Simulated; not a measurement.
# Optical response of a layer of MgCl2 (model structure), part 2 of 2

A sheet has no bulk dielectric constant, so the results for MgCl2 (model structure) are given per area. The cell was made here by substitution or stacking, whether or not such a phase is known.

DFT, PBE, plane-wave PAW, default files, scalar-relativistic, independent-particle optical response without local fields.

So far: The structure; Relaxation.

**3. Ground state and bands**

The self-consistent density comes first; it also tells whether there is a gap, which decides the occupations and the need for a Drude term.

This step: DFT, PBE, plane-wave PAW, default files, scalar-relativistic, ground state.

The cell differs from the one that the last finished run ended in (c 29.503 → 17.740 Å).

Contents of input.yaml:

```yaml
crystal:
  lattice:
    - [3.676319877, 0.0067291481, 0.0]
    - [1.8317017251, 3.1873492159, 0.0]
    - [0.0, 0.0, 17.74]
  atoms:
    - { symbol: Cl, position: [0.0004710146, -0.0012090909, 0.5773531646] }
    - { symbol: Cl, position: [0.3338708121, 0.3321951243, 0.4226468354] }
    - { symbol: Mg, position: [0.6671709133, 0.6654930167, 0.5] }
kpoints:
  mp_grid: { grid: [7, 7, 1] }
  band_path:
    path:
      - [0.0, 0.0, 0.0]
      - [0.0, -0.5, 0.0]
      - [-0.33338003, -0.66664577, 0.0]
      - [-0.5, -0.5, 0.0]
      - [-0.66661997, -0.33335423, 0.0]
      - [-0.5, 0.0, 0.0]
      - [0.0, 0.0, 0.0]
    npoints: 10
scf:
  occupations: { method: fermi_dirac, width: 0.05 }
  n_extra_bands: 7
hamiltonian:
  xc: pbe
  pseudopotentials: { kind: paw }
output:
  forces: true
  stress: true
  populations: true
  write_bands: true
  write_density: true
  write_potential: true
  elf: true
  volumetric_format: npy
```

Started as:

```
$ dft run input.yaml --threads 4 --pin off --max-ram 8192MiB --backend cpu --events-out ev --progress --plain --runs-dir out
```

Numbers of over 12 decimals in the logs are rounded to 6 here.

Log:

```text
Warning: 2 symmetry operations that the atoms keep within the bar at which the run's group was sought (crystal.symmetry.tolerance 1.0e-5, or twice it) were not taken beside the 2 unitary ones that the detection took (of a slab, those that keep its plane). If the more symmetric cell is meant, write the vectors of crystal.lattice to more decimals, or, with the positions in fractional coordinates, give it by lengths and [...]
[...]
Crystal: 3 atoms, lattice volume = 207.654 Å³
Basis set: ecut = 420 eV, 4075 PW (Γ), exchange–correlation on 50×50×240 points (8 copies of the dense FFT grid, shifted against one another)
Bands: 19, of which v1, the nominal top of the filled ones, is band 12 counted from 1 (11 counted from 0)
Symmetry: 2 space group operations
[...]
k-points: 25 of 49
[...]
SCF iter   1: F=—  HF=-4088.406187 eV  |F-HF|=—  |Δ(HF+E_count)|=         —  Δρ=4.31e-4  dr2=1.22e-3  ethr=1.77e-3  ⟨swp⟩=9.1  Hψ=3181  notcnv=0  defer=1
[...]
SCF iter   6: F=-4088.406716 eV  HF=-4088.406716 eV  |F-HF|=2.16e-8  |Δ(HF+E_count)|=   6.84e-7  Δρ=1.80e-6  dr2=4.07e-9  ethr=4.17e-10  ⟨swp⟩=19.6  Hψ=4161  notcnv=0
SCF 1 converged in 6 iterations: F = -4088.406716 eV  dr2 = 4.07e-9
[...]
NSCF: frozen V_eff on 61 k-points
SCF converged after 6 iterations
Free energy (F): -4088.406716 eV
[...]
Internal energy: -4088.406716 eV  (E = F + TS)
E sigma→0 (E₀):  -4088.406716 eV
Fermi energy:    -1.980709 eV
[...]
--- Forces (eV/Å), atoms counted from 1 ---
  atom   1  Cl     0.00056038     0.00032862    -0.00125231
  atom   2  Cl    -0.00056038    -0.00032862     0.00125231
  atom   3  Mg     0.00000000     0.00000000     0.00000000
  max |Σ_I F_I| component: 0.00e0 eV/Å
--- Stress (GPa, compression-positive) ---
       -0.018517       0.001648       0.001186
        0.001648      -0.019576       0.000696
        0.001186       0.000696      -0.002640
  P = ⅓ Tr σ = -0.0136 GPa (-0.136 kbar)
--- Band table (eV; the first three rows and the last of 25) ---
  k-point 0: bands = [... 8 lower, -5.3860, -5.2346, -5.0191, -5.0190, 0.9551, 2.1922, 3.0952, 3.1020, ... 3 higher]
  k-point 1: bands = [... 8 lower, -5.5326, -5.4684, -5.1054, -5.0716, 1.5825, 2.7556, 3.3245, 3.3936, ... 3 higher]
  k-point 2: bands = [... 8 lower, -6.0166, -5.8101, -5.2139, -5.1461, 2.3340, 2.9707, 3.7815, 4.1632, ... 3 higher]
  k-point 24: bands = [... 8 lower, -6.4410, -5.9723, -5.5011, -5.3146, 2.3730, 3.6277, 3.9997, 5.3484, ... 3 higher]
--- Löwdin populations: 3 sites ---
  site symbol       q [e]
     0     Cl      7.6670
     1     Cl      7.6670
     2     Mg      8.5047
  spilling = 0.006725 (of n_electrons = 24.000000)
```

Elapsed: 1.7 s, on 4 threads of AMD EPYC 9R14 (Zen 4), shared host; peak memory 0.55 GiB.

This step gave:

| Item | Value |
| --- | --- |
| free energy | -4088.4067 eV |
| Fermi energy | -1.981 eV |
| gap by band count | 5.974 eV |
| electrons | 24 |
| symmetry operations | 2 |
| gap on the k-mesh | 5.974 eV |
| gap on the path | 5.974 eV |
| least direct gap on the path | 5.974 eV |

There is a gap, 5.97 eV on the path, so no carriers' term is needed.

The electronic bands at the labelled points (eV, zero at the Fermi level; v1 is the highest filled band, c1 the lowest empty one):

```csv
point,v4,v3,v2,v1,c1,c2,c3,c4
Γ,-3.40,-3.25,-3.04,-3.04,2.94,4.17,5.08,5.08
halfway,-3.96,-3.76,-3.19,-3.14,4.26,4.96,5.61,5.98
Y,-4.05,-3.89,-3.39,-3.37,3.88,5.05,5.66,7.18
halfway,-4.57,-4.05,-3.54,-3.33,4.47,5.78,6.10,7.22
H,-5.13,-4.43,-3.43,-3.43,4.88,6.54,6.54,7.39
halfway,-4.57,-4.05,-3.54,-3.33,4.47,5.77,6.10,7.22
C,-4.05,-3.89,-3.39,-3.37,3.88,5.05,5.66,7.18
halfway,-4.57,-4.05,-3.54,-3.33,4.47,5.77,6.10,7.22
H1,-5.13,-4.43,-3.43,-3.43,4.88,6.54,6.54,7.39
halfway,-4.57,-4.05,-3.54,-3.33,4.47,5.78,6.10,7.22
X,-4.05,-3.89,-3.39,-3.37,3.88,5.05,5.66,7.18
halfway,-3.96,-3.76,-3.19,-3.14,4.26,4.96,5.61,5.98
Γ,-3.40,-3.25,-3.04,-3.04,2.94,4.17,5.08,5.08
```

Valence density in the ca plane at fractional y = 0.332, with atoms of Cl within 0.2 Å of it. It is the smooth field of the valence electrons, not physical close to the nuclei.

Values in e/Å³, 5 rows by 16 columns, each cell a mean:
```
0.0 0.0 0.0 0.0 0.0 0.0 0.1 0.1 0.2 0.3 0.0 0.0 0.0 0.0 0.0 0.0
0.0 0.0 0.0 0.0 0.0 0.0 0.2 0.2 0.1 0.2 0.0 0.0 0.0 0.0 0.0 0.0
0.0 0.0 0.0 0.0 0.0 0.1 1.1 0.9 0.1 0.0 0.0 0.0 0.0 0.0 0.0 0.0
0.0 0.0 0.0 0.0 0.0 0.1 1.2 1.0 0.1 0.0 0.0 0.0 0.0 0.0 0.0 0.0
0.0 0.0 0.0 0.0 0.0 0.0 0.5 0.4 0.1 0.1 0.0 0.0 0.0 0.0 0.0 0.0
```
Atoms in or near the plane, at fractional coordinates: Cl at (0.42, 0.33).

ELF in the ca plane at fractional y = 0.332, with atoms of Cl within 0.2 Å of it. It is the smooth field of the valence electrons, not physical close to the nuclei.

Ten even steps from '0' (0.00) to '9' (0.88), each cell a mean:
```
00000000000000001122101489874200000000000000
00000000000000000001001589875200000000000000
00000000000000013455411478763100000000000000
00000000000000257999841134421000000000000000
00000000000001479989972000000000000000000000
00000000000001489956983000000000000000000000
00000000000001489977983000000000000000000000
00000000000001368999961012210000000000000000
00000000000000135788621356642100000000000000
```
Atoms in or near the plane, at fractional coordinates: Cl at (0.42, 0.33).

**4. Spectrum**

The spectrum is a sum over vertical transitions between filled and empty bands at the fixed density, so many empty bands are needed.

This step: DFT, PBE, plane-wave PAW, default files, scalar-relativistic, independent-particle optical response without local fields.

input.yaml, the sections that differ from step 3:

```yaml
kpoints:
  mp_grid: { grid: [7, 7, 1] }
scf:
  occupations: { method: fixed }
output:
  optics:
    e_range: [0, 15]
    de: 0.05
    sigma: 0.15
    nscf_kmesh: { grid: [18, 18, 1] }
    bands: { spectra_wanted_up_to: 15 }
# crystal, hamiltonian: as in step 3
```

Log:

```text
[...]
Crystal: 3 atoms, lattice volume = 207.654 Å³
Basis set: ecut = 420 eV, 4075 PW (Γ)
Bands: 16, of which v1, the nominal top of the filled ones, is band 12 counted from 1 (11 counted from 0)
Symmetry: 2 space group operations
[...]
k-points: 25 of 49
[...]
SCF iter   1: F=—  HF=-4088.406318 eV  |F-HF|=—  |Δ(HF+E_count)|=         —  Δρ=4.38e-4  dr2=1.02e-3  ethr=1.77e-3  ⟨swp⟩=6.0  Hψ=2159  notcnv=0  defer=49
[...]
SCF iter   8: F=-4088.406739 eV  HF=-4088.406739 eV  |F-HF|=1.09e-11  |Δ(HF+E_count)|=  2.50e-11  Δρ=3.82e-8  dr2=1.72e-12  ethr=1.00e-12  ⟨swp⟩=10.5  Hψ=2099  notcnv=0
SCF 1 converged in 8 iterations: F = -4088.406739 eV  dr2 = 1.72e-12
[...]
output.optics: what the bands over the 45 summed would add to eps1, eps2 and the energy-loss function is held between a lower and an upper bound (8 Lanczos steps). eps1, eps2 and their loss function (loss_summed_bands) are given on every row as the summed bands alone make them. Along an axis, on a row where the two bounds hold the loss function to about 1 % of the greater of itself and 0.5 % of |1/eps|, its cell (loss_completed) is given, with the completed eps1 and eps2 that it is formed of (a cell that is left empty reads nan in the table and null in the record). The two bounds hold it so along every axis on all 301 rows up to 15.000 eV. [rest of the remark cut]
SCF converged after 8 iterations
Free energy (F): -4088.406739 eV
[...]
Internal energy: -4088.406739 eV  (E = F + TS)
E sigma→0 (E₀):  -4088.406739 eV
Fermi energy:    -5.019071 eV
[...]
--- Band table (eV; the first three rows and the last of 25) ---
  k-point 0: bands = [... 8 lower, -5.3861, -5.2347, -5.0192, -5.0191, 0.9552, 2.1923, 3.0918, 3.0962]
  k-point 1: bands = [... 8 lower, -5.5327, -5.4685, -5.1055, -5.0717, 1.5826, 2.7560, 3.3192, 3.3919]
  k-point 2: bands = [... 8 lower, -6.0167, -5.8101, -5.2140, -5.1462, 2.3339, 2.9710, 3.7821, 4.1598]
  k-point 24: bands = [... 8 lower, -6.4411, -5.9724, -5.5012, -5.3147, 2.3730, 3.6277, 3.9997, 5.3485]
```

It took 34 s on 4 threads; peak memory 2.2 GiB; 2.1 min of CPU time.

Read-outs, printed or worked out from the files:

* static polarisability along x: 1.049 Å
* onset (0.5 % absorbance, or the direct gap if higher): 5.974 eV
* strongest absorbance peak: 11.12 eV
* peak absorbance: 19.55 %
* least direct gap on the mesh: 5.974 eV
* bands summed: 45
* spectra valid up to: 19.55 eV
* program's estimate of the k-sum error in Im epsilon: 0.85 %
* electrons in the f-sum: 13.10

The absorbance of the free sheet, E ∥ x or y has structure finer than the step of the table below, so its rows give means over 0.5 eV, whole bins alone (the curve runs from 0 to 15 eV). Peaks (eV: height): 8.40: 18.0, 9.90: 15.5, 11.10: 19.5, 13.85: 8.61.

The absorbance of the free sheet, E ∥ x or y by photon energy; means over each step:

```csv
photon energy (eV),"absorbance of the free sheet, E ∥ x or y (%)"
5.0,0
5.5,0.00397
6.0,1.31
6.5,2.22
7.0,2.32
7.5,3.97
8.0,12.0
8.5,16.3
9.0,11.5
9.5,12.5
10.0,14.5
10.5,13.5
11.0,17.4
11.5,15.0
12.0,8.16
12.5,7.41
13.0,7.74
13.5,6.60
14.0,6.92
14.5,4.78
```

The Im polarisability per area, E ∥ x or y has structure finer than the step of the table below, so its rows give means over 0.5 eV, whole bins alone (the curve runs from 0 to 15 eV). Peaks (eV: height): 8.35: 4.19, 9.90: 2.94, 11.10: 3.49.

Table of Im polarisability per area, E ∥ x or y by photon energy; means over each step:

photon energy (eV), Im polarisability per area, E ∥ x or y (Å) and a bar:
```
      5.0       0.00 
      5.5       0.00 
      6.0       0.34 ###
      6.5       0.55 ####
      7.0       0.53 ####
      7.5       0.87 #######
      8.0       2.75 ######################
      8.5       3.67 ##############################
      9.0       2.27 ###################
      9.5       2.37 ###################
     10.0       2.68 ######################
     10.5       2.34 ###################
     11.0       3.06 #########################
     11.5       2.47 ####################
     12.0       1.17 ##########
     12.5       1.01 ########
     13.0       1.02 ########
     13.5       0.82 #######
     14.0       0.84 #######
     14.5       0.54 ####
```

The Re polarisability per area, E ∥ x or y by photon energy:

photon energy (eV), Re polarisability per area, E ∥ x or y (Å) and a bar from the least value:
```
      0.0       1.05 ###############
      0.5       1.05 ###############
      1.0       1.06 ###############
      1.5       1.08 ###############
      2.0       1.10 ###############
      2.5       1.13 ################
      3.0       1.17 ################
      3.5       1.22 ################
      4.0       1.29 ################
      4.5       1.38 #################
      5.0       1.51 ##################
      5.5       1.72 ###################
      6.0       2.21 #####################
      6.5       1.94 ####################
      7.0       2.18 #####################
      7.5       2.85 ########################
      8.0       3.96 ##############################
      8.5       0.58 #############
      9.0       0.50 ############
      9.5       0.77 ##############
     10.0      -0.01 ##########
     10.5       0.12 ##########
     11.0       0.16 ###########
     11.5      -1.94 
     12.0      -1.42 ###
     12.5      -1.04 #####
     13.0      -1.00 #####
     13.5      -0.90 #####
     14.0      -1.14 ####
     14.5      -0.90 #####
     15.0      -0.83 ######
```

**5. Static response with local fields**

Perturbation theory gives the static response with local fields and the functional's kernel, and it needs no empty bands.

This step: DFT, PBE, plane-wave PAW, default files, scalar-relativistic, static field response by perturbation theory with local fields.

input.yaml, the sections that differ from step 4:

```yaml
crystal:
  lattice:
    - [3.676319877, 0.0067291481, 0.0]
    - [1.8317017251, 3.1873492159, 0.0]
    - [0.0, 0.0, 17.74]
  atoms:
    - { symbol: Cl, position: [0.0004710146, -0.0012090909, 0.5773531646] }
    - { symbol: Cl, position: [0.3338708121, 0.3321951243, 0.4226468354] }
    - { symbol: Mg, position: [0.6671709133, 0.6654930167, 0.5] }
  periodic: [true, true, false]
dielectric: {}
# kpoints, scf, hamiltonian: as in step 4
# output: removed
```

Log:

```text
[...]
Warning: crystal.symmetry: narrowed to the stabiliser of the run's FFT grids — unitary ops 2 → 1. A dielectric: run reduces its k-points by its symmetry operations and, unless it solves one direction alone, fills in the field directions that it does not solve by them, which is exact only for operations that map its FFT grids onto themselves: under any other, a row that it fills in would bear another direction's share of the grids' error, or an atom's Born charges a like atom's. Excluded: 1 operation. The run can therefore solve more perturbations, solve them on more k-points, or both, and cost more. [rest of the remark cut]
[...]
Crystal: 3 atoms, lattice volume = 342.839 Å³
Basis set: ecut = 420 eV, 6709 PW (Γ), exchange–correlation on 50×50×400 points (8 copies of the dense FFT grid, shifted against one another)
Bands: 16, of which v1, the nominal top of the filled ones, is band 12 counted from 1 (11 counted from 0)
Symmetry: 2 space group operations
k-points: 25 of 49 (irreducible under 1 space group operation, time reversal used)
[...]
SCF iter   1: F=—  HF=-4088.406162 eV  |F-HF|=—  |Δ(HF+E_count)|=         —  Δρ=3.43e-4  dr2=1.31e-3  ethr=1.77e-3  ⟨swp⟩=7.9  Hψ=2645  notcnv=0  defer=48
[...]
SCF iter   8: F=-4088.406715 eV  HF=-4088.406715 eV  |F-HF|=1.46e-11  |Δ(HF+E_count)|=  9.59e-10  Δρ=7.67e-8  dr2=2.71e-11  ethr=1.00e-12  ⟨swp⟩=17.6  Hψ=3004  notcnv=0
SCF 1 converged in 8 iterations: F = -4088.406715 eV  dr2 = 2.71e-11
[...]
DFPT response loops at Γ: preconditioner auto → none (the input reference at scf.mixing.eps_inf says where Resta's filter doesn't serve); β = 0.50; Broyden in place of MSR1
SCF converged after 8 iterations
Free energy (F): -4088.406715 eV
[...]
Internal energy: -4088.406715 eV  (E = F + TS)
E sigma→0 (E₀):  -4088.406715 eV
Fermi energy:    -8.295211 eV
[...]
--- Band table (eV; the first three rows and the last of 25) ---
  k-point 0: bands = [... 8 lower, -8.6622, -8.5108, -8.2954, -8.2952, -2.3210, -1.0855 (-1.0855°), -0.2534, -0.0930]
  k-point 1: bands = [... 8 lower, -8.8088, -8.7446, -8.3817, -8.3478, -1.6934 (-1.6934°), -0.5265 (-0.5267°), 0.0353, 0.1415]
  k-point 2: bands = [... 8 lower, -9.2928, -9.0863, -8.4902, -8.4223, -0.9422, -0.3055 (-0.3055°), 0.4961, 0.9169]
  k-point 24: bands = [... 8 lower, -9.7172, -9.2485, -8.7773, -8.5908, -0.9032, 0.3515, 0.7235, 2.0720]
  ° read free of the cell's end (the report's vacuum.weakly_bound_levels)
--- Dielectric response (ions clamped): 3 representative field directions + reference, on 25 of 49 k-points (Σ response iterations 24) ---
  ε∞ (high-frequency dielectric tensor):
        1.388002    -0.000005    -0.000002
       -0.000005     1.388005    -0.000001
       -0.000002    -0.000001     1.127332
  α∞ (the layer's polarisability for a field applied outside it; Å, Gaussian; ε∞ is over the cell's 29.289 Å):
        0.904333    -0.000013    -0.000004
       -0.000013     0.904340    -0.000003
       -0.000004    -0.000003     0.296779
  Born effective charges Z* (e; rows j = field, columns β = displacement):
    site 0:
        -1.14950    0.00003   -0.00004
         0.00003   -1.14950   -0.00002
        -0.00001   -0.00000   -0.28449
    site 1:
        -1.14950    0.00003   -0.00004
         0.00003   -1.14950   -0.00002
        -0.00001   -0.00000   -0.28449
    site 2:
         2.29900   -0.00005    0.00008
        -0.00005    2.29900    0.00003
         0.00001    0.00000    0.56898
  Z* charge neutrality: 2.396e-5 e pre-enforcement
  k-mesh period / interband length: 25.7 Å / 1.27 Å = 20.25 at k = (0.0000, 0.0000, 0.0000), direct gap 5.974 eV — 14 or more, which is no proof of convergence; an axis of the mesh has one division: compare the results on two meshes, or along an axis of vacuum in a longer cell
```

It took 12 s on 4 threads; peak memory 0.93 GiB.

This step gave:

* static polarisability along x: 0.9043 Å

Polarisability per area with local fields (Å):

```
0.9043 0.0000 0.0000
0.0000 0.9043 0.0000
0.0000 0.0000 0.2968
```

Diagonal elements. Born, by row:

| atom | Z*xx (e) | Z*yy (e) | Z*zz (e) |
| --- | --- | --- | --- |
| Cl1 | -1.15 | -1.15 | -0.284 |
| Cl2 | -1.15 | -1.15 | -0.284 |
| Mg3 | 2.299 | 2.299 | 0.569 |

The principal values of the polarisability per area with local fields are 0.2968, 0.9043 and 0.9043 Å.

**6. Outcome**

```
gap on the path                                                   : 5.97 eV
least direct gap on the path                                      : 5.97 eV
static polarisability along x                                     : 1.05 Å
onset (0.5 % absorbance, or the direct gap if higher)             : 5.97 eV
strongest absorbance peak                                         : 11.1 eV
peak absorbance                                                   : 19.6 %
static polarisability along x (static response with local fields) : 0.904 Å
```

**Reading.** At this level (PBE, independent particles) the MgCl2 sheet has a static in-plane polarisability of 1.05 Å (0.90 Å with local fields) and absorbs 0.0 % of green light at normal incidence. The gap on the path is direct, 5.97 eV. Lines 0.15 eV wide carry a tail of absorption under the direct gap, past the threshold already at 5.88 eV. In the base run the highest peak of the absorbance is 19.6 % of normally incident light, at 11.12 eV (E ∥ x, up to 15 eV). With local fields and the functional's kernel the static response is 0.904 against 1.05 for independent particles (-14 %). In the base spectrum excitons and phonon-assisted transitions are missing, and so are local fields; PBE gaps are as a rule too small, which pulls the onset down and the polarisability up. In the base run ε includes the program's bounded estimate of what the bands above those summed add. In the base run the cell is 17.7 Å high, and the in-plane polarisability is (ε − 1) times that height over 4π; a run in another cell uses its own height.

[Logs are printed without paths, hosts, clocks, repeated set-up lines and the standing remarks that a program may print on its own settings, such as how far it seeks lower states.]

[Hosts, paths, dates, database ids (printed as entryN), source tags and the programs' standing remarks are cut or masked in the printed files.]
